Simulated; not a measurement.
# The vacancy V_N in AlN (P6_3mc) at charge +1, part 2 of 2

How does the lattice of AlN (P6_3mc) respond to V_N at charge +1, and which states lie at the filling edge? The model is a cell of 72 host atoms with 1 N taken out.

Plane-wave PAW DFT, r2SCAN; relaxation and single points of a defect supercell at fixed charge in a uniform background.

So far: The starting structure; Relaxing the atoms, r2SCAN.

### Step 3. Single point

Level of this step: plane-wave PAW DFT, r2SCAN; single point of a charged defect supercell on the structure relaxed with r2SCAN.

Defect states can disperse in a cell of this size, so the energy is taken again at a 2×2×2 shifted mesh, on the relaxed structure. This run also reports how far each state near the gap is spread.

The sampling is now a 2×2×2 shifted mesh.

qp1.point/input.yaml reads:

```yaml
crystal:
  checkpoint: "../qp1.relax.run"
  host: checkpoint
total_charge: 1
basis:
  ecutwfc: 500
  xc_grid: 2
hamiltonian:
  xc: r2scan
kpoints:
  mp_grid: { grid: [2, 2, 2], shift: [0.5, 0.5, 0.5] }
scf:
  occupations: { method: fermi_dirac, width: 0.01 }
  max_iter: 60
output:
  forces: true
  eigenvalues: true
  charged_corrections:
    epsilon: [4.48, 4.48, 4.71]
    static_epsilon: [8.13, 8.13, 9.66]
    defect_position: [0.555556, 0.444444, 0.440398]
  eigenstates: { localisation: true }
  populations: true
  band_densities: [{ bands: [v1, v1] }, { bands: [c1, c1] }]
  write_density: true
  write_potential: true
  volumetric_format: npy
checkpoint:
  read: "../qp1.relax.run"
  write: "../qp1.point.run"
  compress: false
  write_wavefunctions: false
  write_every: 100000
```

Launch:

```sh
$ dft run input.yaml --threads 4 --pin off --max-ram 7536MiB --backend cpu --events-out ev --progress --plain --runs-dir out
```

Numbers of over 12 decimals in the logs are rounded to 6 here.

Output:

```text
[...]
crystal.checkpoint: the structure is that of <dir>, a `relax` run, at its step 5: its result, under r2scan at a charge of 1 e; 71 atoms read, 0 with a starting moment; crystal.structure_sha256 for this input is
[...]
Crystal: 71 atoms, lattice volume = 749.039 Å³
Basis set: ecut = 500 eV, 18913 PW (Γ), exchange–correlation on 144×144×150 points (8 copies of the dense FFT grid, shifted against one another)
Bands: 212, of which v1, the nominal top of the filled ones, is band 141 counted from 1 (140 counted from 0)
Symmetry: 1 space group operations
[...]
k-points: 4 of 8 (time reversal used)
[...]
SCF iter   6: F=-33044.832227 eV  HF=-33044.832227 eV  |F-HF|=1.75e-9  |Δ(HF+E_count)|=   1.41e-7  Δρ=3.34e-6  dr2=7.54e-8  dr2_τ=7.36e-9  ethr=3.55e-11  ⟨swp⟩=11.5  Hψ=6179  notcnv=0
SCF 1 converged in 6 iterations: F = -33044.832227 eV  dr2 = 7.54e-8
[...]
SCF converged after 6 iterations
Free energy (F): -33044.832227 eV
[...]
Internal energy: -33044.832227 eV  (E = F + TS)
E sigma→0 (E₀):  -33044.832227 eV
Fermi energy:    9.248699 eV
[...]
--- Forces (eV/Å), atoms counted from 1 ---
  atom   1  Al     0.02846836    -0.00690230    -0.05067489
  atom   2  Al    -0.04573644     0.03943531    -0.01900367
  [... 23 atoms left out ...]
  atom  26  Al     0.02656466     0.00952332     0.02634490
  [... 1 atom left out ...]
  atom  28  N     -0.03106891     0.01966882    -0.00906444
  [... 3 atoms left out ...]
  atom  32  N     -0.02606186     0.00617655     0.04086549
  atom  33  Al     0.02951216    -0.01906115    -0.02972151
  atom  34  Al    -0.02302849     0.00953300    -0.01654081
  atom  35  N     -0.03122344     0.02370562     0.02181366
  [... 3 atoms left out ...]
  atom  39  N     -0.03271325     0.02231949     0.01856019
  [... 17 atoms left out ...]
  atom  57  Al     0.00537542    -0.02603013     0.01860222
  [... 1 atom left out ...]
  atom  59  N     -0.02631514     0.01949936    -0.01004825
  [... 3 atoms left out ...]
  atom  63  N     -0.01897915     0.02321005     0.03315546
  [... 8 atoms left out ...]
  max |Σ_I F_I| component: 2.45e-2 eV/Å
[...]
F Makov-Payne    = n/a  (the rows are of the electrons' constant alone; dft place-levels tells what screens the charge)
[...]
--- Band table (eV) ---
[...]
[... further k-points left out ...]
--- Löwdin populations: 71 sites ---
  site symbol       q [e]
     0     Al      1.8371
     1     Al      1.8385
  [... 23 atoms left out ...]
    25     Al      2.0244
  [... 1 atom left out ...]
    27      N      6.0678
  [... 3 atoms left out ...]
    31      N      6.0653
    32     Al      1.9997
    33     Al      2.0282
    34      N      6.0685
  [... 3 atoms left out ...]
    38      N      6.0655
  [... 17 atoms left out ...]
    56     Al      2.0243
  [... 1 atom left out ...]
    58      N      6.0678
  [... 3 atoms left out ...]
    62      N      6.0654
  [... 8 atoms left out ...]
  spilling = 0.008821 (of n_electrons = 282.000000)
--- Band densities, each state counted as filled ---
  window                                       electrons  max residual (eV)  cut levels
  bands: [v1, v1]                               2.000000            6.1e-10           0
  bands: [c1, c1]                               2.000000             1.8e-4           0
```

It took 73 s on 4 threads of Arm Neoverse V1, shared host; peak memory 3.8 GiB; 4.8 min of CPU time.

Under r2SCAN at a 2×2×2 shifted mesh the largest force component on this structure is 0.07 eV/Å.

From eigenstates.tsv, first k-point; energies on the run's zero. The participation number counts the atoms that a state is spread over, of 71; bands count from 0.

```csv
spin,band,energy (eV),occupation,participation,largest share on,share
both,135,6.242,2.00,37.8,N62,0.06
both,136,6.355,2.00,41.2,N38,0.06
both,137,6.425,2.00,38.1,N23,0.05
both,138,6.485,2.00,37.1,N23,0.05
both,139,6.577,2.00,39.1,N54,0.05
both,140,7.288,2.00,13.3,Al34,0.13
both,141,11.210,0.00,10.3,Al57,0.19
both,142,11.412,0.00,11.6,Al33,0.22
both,143,11.439,0.00,10.2,Al34,0.21
both,144,12.815,0.00,66.3,Al10,0.02
both,145,12.848,0.00,66.9,Al57,0.02
```

Under r2SCAN at the first k-point of a 2×2×2 shifted mesh, the highest filled state is spread over 13 of 71 atoms, and the lowest empty one, 3.92 eV above it, is spread over 10 of 71 atoms.

Löwdin populations of the atoms near the centre, and their excess over far atoms of the same element, which can also hold differences between inequivalent host sites (the log counts sites from 0):

```csv
atom,distance from the centre (Å),electrons,excess
Al26,1.93,2.024,0.184
Al57,1.94,2.024,0.183
Al34,1.94,2.028,0.187
Al33,1.98,2.000,0.159
N28,3.05,6.068,-0.007
N59,3.05,6.068,-0.007
N32,3.05,6.065,-0.009
N63,3.06,6.065,-0.009
```

Smooth density of the highest filled band in the ac plane at fractional y = 0.444, through the centre, with atoms of Al and N within 0.45 Å of it.

Values in Å⁻³, 13 rows by 16 columns, each cell a mean:
```
0.00 0.00 0.00 0.01 0.01 0.00 0.00 0.00 0.00 0.00 0.00 0.00 0.00 0.00 0.01 0.00
0.00 0.00 0.00 0.01 0.00 0.00 0.00 0.00 0.00 0.00 0.00 0.00 0.00 0.00 0.01 0.00
0.00 0.00 0.00 0.00 0.00 0.00 0.00 0.00 0.00 0.00 0.00 0.00 0.00 0.00 0.00 0.00
0.00 0.00 0.00 0.00 0.00 0.00 0.00 0.00 0.00 0.00 0.00 0.00 0.00 0.00 0.00 0.00
0.00 0.00 0.00 0.00 0.00 0.00 0.00 0.00 0.00 0.00 0.00 0.00 0.00 0.00 0.00 0.00
0.00 0.00 0.00 0.00 0.00 0.00 0.00 0.02 0.03 0.03 0.02 0.01 0.00 0.00 0.00 0.00
0.01 0.00 0.01 0.01 0.02 0.00 0.02 0.08 0.10 0.10 0.08 0.03 0.00 0.02 0.01 0.02
0.01 0.00 0.02 0.03 0.03 0.00 0.02 0.07 0.11 0.11 0.08 0.03 0.00 0.03 0.03 0.02
0.00 0.00 0.00 0.00 0.00 0.00 0.01 0.03 0.07 0.07 0.03 0.01 0.00 0.00 0.00 0.00
0.00 0.00 0.00 0.00 0.00 0.00 0.00 0.00 0.01 0.01 0.00 0.00 0.00 0.00 0.00 0.00
0.00 0.00 0.00 0.00 0.00 0.00 0.00 0.00 0.00 0.00 0.00 0.00 0.00 0.00 0.00 0.00
0.00 0.00 0.00 0.00 0.00 0.00 0.00 0.00 0.00 0.00 0.00 0.00 0.00 0.00 0.00 0.00
0.00 0.00 0.00 0.00 0.00 0.00 0.00 0.00 0.00 0.00 0.00 0.00 0.00 0.00 0.00 0.00
```
Columns run along a (9.3 Å), rows up along c (10.0 Å). Atoms in or near the plane, at fractional coordinates: Al at (0.22, 0.25), N at (0.22, 0.44), Al at (0.22, 0.75), N at (0.22, 0.94), Al at (0.56, 0.24), Al at (0.56, 0.75), N at (0.56, 0.94), Al at (0.89, 0.25), N at (0.89, 0.44), Al at (0.89, 0.75), N at (0.89, 0.94).

Smooth density of the lowest empty band in the ac plane at fractional y = 0.444, through the centre, with atoms of Al and N within 0.45 Å of it.

Values in Å⁻³, 13 rows by 16 columns, each cell a mean:
```
0.000 0.000 0.000 0.003 0.003 0.000 0.000 0.000 0.000 0.001 0.000 0.000 0.000 0.003 0.005 0.001
0.000 0.000 0.000 0.001 0.001 0.000 0.000 0.000 0.000 0.000 0.000 0.000 0.000 0.001 0.003 0.001
0.000 0.000 0.000 0.000 0.001 0.001 0.001 0.000 0.000 0.000 0.000 0.000 0.001 0.001 0.000 0.000
0.000 0.000 0.000 0.000 0.000 0.001 0.001 0.001 0.001 0.001 0.001 0.001 0.001 0.001 0.000 0.000
0.000 0.000 0.000 0.000 0.000 0.001 0.002 0.004 0.009 0.010 0.004 0.002 0.001 0.000 0.000 0.000
0.002 0.001 0.001 0.000 0.000 0.006 0.022 0.031 0.029 0.028 0.029 0.018 0.005 0.000 0.000 0.001
0.005 0.005 0.005 0.009 0.015 0.008 0.038 0.045 0.022 0.019 0.041 0.035 0.008 0.009 0.008 0.005
0.005 0.005 0.008 0.015 0.025 0.005 0.024 0.031 0.017 0.015 0.030 0.026 0.005 0.016 0.014 0.007
0.002 0.002 0.002 0.001 0.001 0.004 0.016 0.036 0.050 0.050 0.037 0.016 0.004 0.001 0.001 0.001
0.000 0.000 0.000 0.000 0.000 0.001 0.004 0.011 0.011 0.010 0.011 0.003 0.001 0.000 0.000 0.000
0.000 0.000 0.000 0.000 0.001 0.001 0.001 0.001 0.001 0.002 0.001 0.001 0.001 0.001 0.000 0.000
0.000 0.000 0.000 0.001 0.001 0.001 0.001 0.000 0.000 0.000 0.000 0.001 0.001 0.001 0.001 0.000
0.000 0.000 0.000 0.001 0.000 0.000 0.000 0.000 0.000 0.000 0.000 0.000 0.001 0.000 0.001 0.001
```
Columns run along a (9.3 Å), rows up along c (10.0 Å). Atoms in or near the plane, at fractional coordinates: Al at (0.22, 0.25), N at (0.22, 0.44), Al at (0.22, 0.75), N at (0.22, 0.94), Al at (0.56, 0.24), Al at (0.56, 0.75), N at (0.56, 0.94), Al at (0.89, 0.25), N at (0.89, 0.44), Al at (0.89, 0.75), N at (0.89, 0.94).

Valence density in the ac plane at fractional y = 0.444, through the centre, with atoms of Al and N within 0.45 Å of it. It is the smooth field of the valence electrons, not physical close to the nuclei.

Ten even steps from '0' (0.1 e/Å³) to '9' (3.5 e/Å³), each cell a mean:
```
00014885100026983100137962
00015995100026983100138972
00002552000013541000014531
00000111000001110000001110
00000000000000000000000000
00000000000000000000000000
11100000011100000011000000
11100000011100000011000000
00000000000000000000000000
00000000000000000000000000
00000000000000000000000000
00001221000000000000012321
00014885100000000000137962
00014995100000000000138972
00002552100000000000014531
00000111000000000000001110
00000000000000000000000000
00000000000000000000000000
11100000011100000011100000
11100000011100000011000000
00000000000000000000000000
00000000000000000000000000
00000000000000000000000000
00001231000012321000012321
```
Columns run along a (9.3 Å), rows up along c (10.0 Å). Atoms in or near the plane, at fractional coordinates: Al at (0.22, 0.25), N at (0.22, 0.44), Al at (0.22, 0.75), N at (0.22, 0.94), Al at (0.56, 0.24), Al at (0.56, 0.75), N at (0.56, 0.94), Al at (0.89, 0.25), N at (0.89, 0.44), Al at (0.89, 0.75), N at (0.89, 0.94).

### Step 4. Outcome

| Item | Value |
| --- | --- |
| charge | +1 |
| total moment | none, the run has no spin polarisation |
| energy gained in the first finished relaxation of this state as set up | 2.30 eV, from the randomly displaced start |
| largest displacement from the ideal sites | 0.08 Å |
| atoms nearest to the centre | Al 1.93, Al 1.94, Al 1.94, Al 1.98, N 3.05, N 3.05, N 3.05, N 3.06, N 3.06, N 3.06, N 3.09, Al 3.09, N 3.09, N 3.10 Å |
| correction by place-levels, image charge and alignment (r2SCAN) | 0.14 eV |
| highest filled state at the first k-point | spread over 13 of 71 atoms |
| lowest empty state at the first k-point | 3.92 eV above it, spread over 10 of 71 atoms |

What this shows: At charge +1 the cell relaxes by 2.30 eV from its start (a figure that depends in part on that start) in its first finished relaxation; after the last one (r2SCAN) atoms stand up to 0.08 Å from the ideal sites; at the first k-point the highest filled state is spread over 13 of 71 atoms and the lowest empty one lies 3.92 eV above it. place-levels (r2SCAN) holds charge +1 at 0 μB, and puts (+2/+1) at 0.35 eV and (+1/0) at 3.63 eV above the valence top, with a gap of 4.88 eV. The energy fell by 2.304 eV from the randomly displaced start; against the sites as typed, Al33 ends farthest off, by 0.08 Å, once the mean shift is taken out. Against a neutral run at the same places, place-levels reads the difference in charge as narrow (1.34 Å where it is widest against the cell, wide from 1.40 Å); the carrier so read can be that of either run. Keep in mind: r2SCAN makes the gap too small and tends to spread out bound carriers.

[Logs are printed without paths, hosts, clocks, repeated set-up lines and the standing remarks that a program may print on its own settings, such as how far it seeks lower states.]

[Hosts, paths, dates, database ids (printed as entryN), source tags and the programs' standing remarks are cut or masked in the printed files.]

[A defect's name tells the site on which it was built; relaxed atoms can leave that site.]

[For some hosts the program warned that the k-mesh of the response run may be too coarse for force constants and the static dielectric constant; such warnings are not shown here.]
